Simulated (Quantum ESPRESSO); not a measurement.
# FeCo (Wairauite): magnetism against a distortion at fixed volume

Wanted: the trend of the moments of FeCo (Wairauite) with a distortion at fixed volume.

Main program and level: Quantum ESPRESSO 7.5; PBE; plane waves with SPMS 1.0 PBE potentials, no spin-orbit coupling.

## Step 1: Starting point

Symmetry: Pm-3m, No. 221, cubic system. The conventional cell has a = 2.857 Å, b = 2.857 Å, c = 2.857 Å, α = 90.00°, β = 90.00°, γ = 90.00°. Nearest to Fe lie 8 Co at 2.47 Å. Co has 8 Fe at 2.47 Å nearest. Farther neighbours are not listed.

Structure file:

```cif
data_structure
_symmetry_space_group_name_H-M 'P 1'
_symmetry_Int_Tables_number 1
_cell_length_a 2.8570
_cell_length_b 2.8570
_cell_length_c 2.8570
_cell_angle_alpha 90.000
_cell_angle_beta 90.000
_cell_angle_gamma 90.000
_cell_volume 23.32
loop_
_atom_site_label
_atom_site_type_symbol
_atom_site_fract_x
_atom_site_fract_y
_atom_site_fract_z
_atom_site_occupancy
Fe1 Fe 0.50000 0.50000 0.50000 1
Co2 Co 0.00000 0.00000 0.00000 1
```

The cell comes from the Crystallography Open Database.

The settings of this session are cheaper than careful work needs (see the inputs), so it shows what such settings give, not the properties of the crystal.

## Step 2: Factor along z 0.92, ferro ++

Lengths along Cartesian z scale by the factor and those normal to it by its inverse root. Atoms keep their fractional places. Seeded atoms are those given a starting moment.

Input file pw.in:

```
&CONTROL
  calculation = 'scf'
  prefix = 'pwscf'
  outdir = './tmp'
  pseudo_dir = './pseudo'
  disk_io = 'nowf'
  tprnfor = .true.
  tstress = .true.
/
&SYSTEM
  ibrav = 0
  celldm(1) = 8
  nat = 2
  ntyp = 2
  ecutwfc = 70
  nbnd = 26
  occupations = 'smearing'
  smearing = 'fd'
  degauss = 0.02204959
  nspin = 2
  starting_magnetization(1) = 0.175
  starting_magnetization(2) = 0.1176
/
&ELECTRONS
  conv_thr = 4d-09
  electron_maxstep = 150
  mixing_beta = 0.3
/
ATOMIC_SPECIES
Fe     55.8450 26_Fe_16_2.0_2.5_pbe_n_v1.0.upf
Co     58.9332 27_Co_17_1.6_2.2_pbe_n_v1.0.upf
CELL_PARAMETERS alat
   0.7035989890152    0.0000000000000    0.0000000000000
   0.0000000000000    0.7035989890152    0.0000000000000
   0.0000000000000    0.0000000000000    0.6208789668764
ATOMIC_POSITIONS crystal
Fe      0.5000000000    0.5000000000    0.5000000000
Co      0.0000000000    0.0000000000    0.0000000000
K_POINTS automatic
10 10 10 0 0 0
```

On the command line:

```bash
$ OMP_NUM_THREADS=1 mpirun -n 2 pw.x -nk 2 -in pw.in > pw.out
```

The runs that follow: factor along z 0.92, antiferro q=(0,1/2,1/2) +-+-; factor along z 0.92, no spin polarisation; factor along z 1.04, no spin polarisation; the series.

Before running: what should come out for the moment, parallel start?

The moment of the parallel start goes from 2.66 μB at 0.92 to 2.68 μB at 1.08, by way of 2.71 μB. The net moment of the cell goes from 4.18 to 4.20 μB. The radius of the spheres follows the nearest distance, so part of the change of the site moments is the spheres'. Some or all runs of the second start lost their moments or typed signs, and their energies are those of the state reached.

* moment, parallel start: 2.66 to 2.71 μB
* states met from these starts: antiferromagnetic and ferromagnetic

The largest moment of the start antiferro q=(0,1/2,1/2) +-+- lies between 2.46 and 2.53 μB. Dashes mark runs that did not finish or were not started for lack of time. The start antiferro q=(0,1/2,1/2) +-+- lies over the parallel one at every finished point, by 139 to 177 meV a seeded atom. Energies are free energies at an electronic temperature of 3480 K, which lowers moments and differences where the moments are itinerant.

Wall times in the study that this comes from, which may hold more runs than are used here (Quantum ESPRESSO's pw.x, FeCo, cutoff 952.4 eV), all on 2 MPI ranks of Arm Neoverse V2, shared host:

| run | level | atoms | k-mesh | runs | wall time |
| --- | --- | --- | --- | --- | --- |
| SCF (altered settings) | PBE, spin-polarised | 2 | 10×10×10 | 5 | 31 to 64 s each |
| SCF (altered settings) | PBE, spin-polarised | 4 | 10×5×10 | 2 | 9.9 to 12 min each |
| SCF (altered settings) | PBE | 2 | 10×10×10 | 4 | 11 to 23 s each |
| SCF (stopped at its time limit) | PBE, spin-polarised | 4 | 10×5×10 | 3 | 4.9 to 12 min each |

[Logs and program files are shortened in this print: banners, set-up blocks, solver, clock and traceback lines can be left out without a mark of their own.]

[Logs are printed without paths, hosts, clocks, repeated set-up lines and the standing remarks that a program may print on its own settings, such as how far it seeks lower states.]

[Hosts, paths, dates, database ids (printed as entryN), source tags and the programs' standing remarks are cut or masked in the printed files.]

[Where a cell is said to come from a database of computed structures, the database is the Materials Project.]
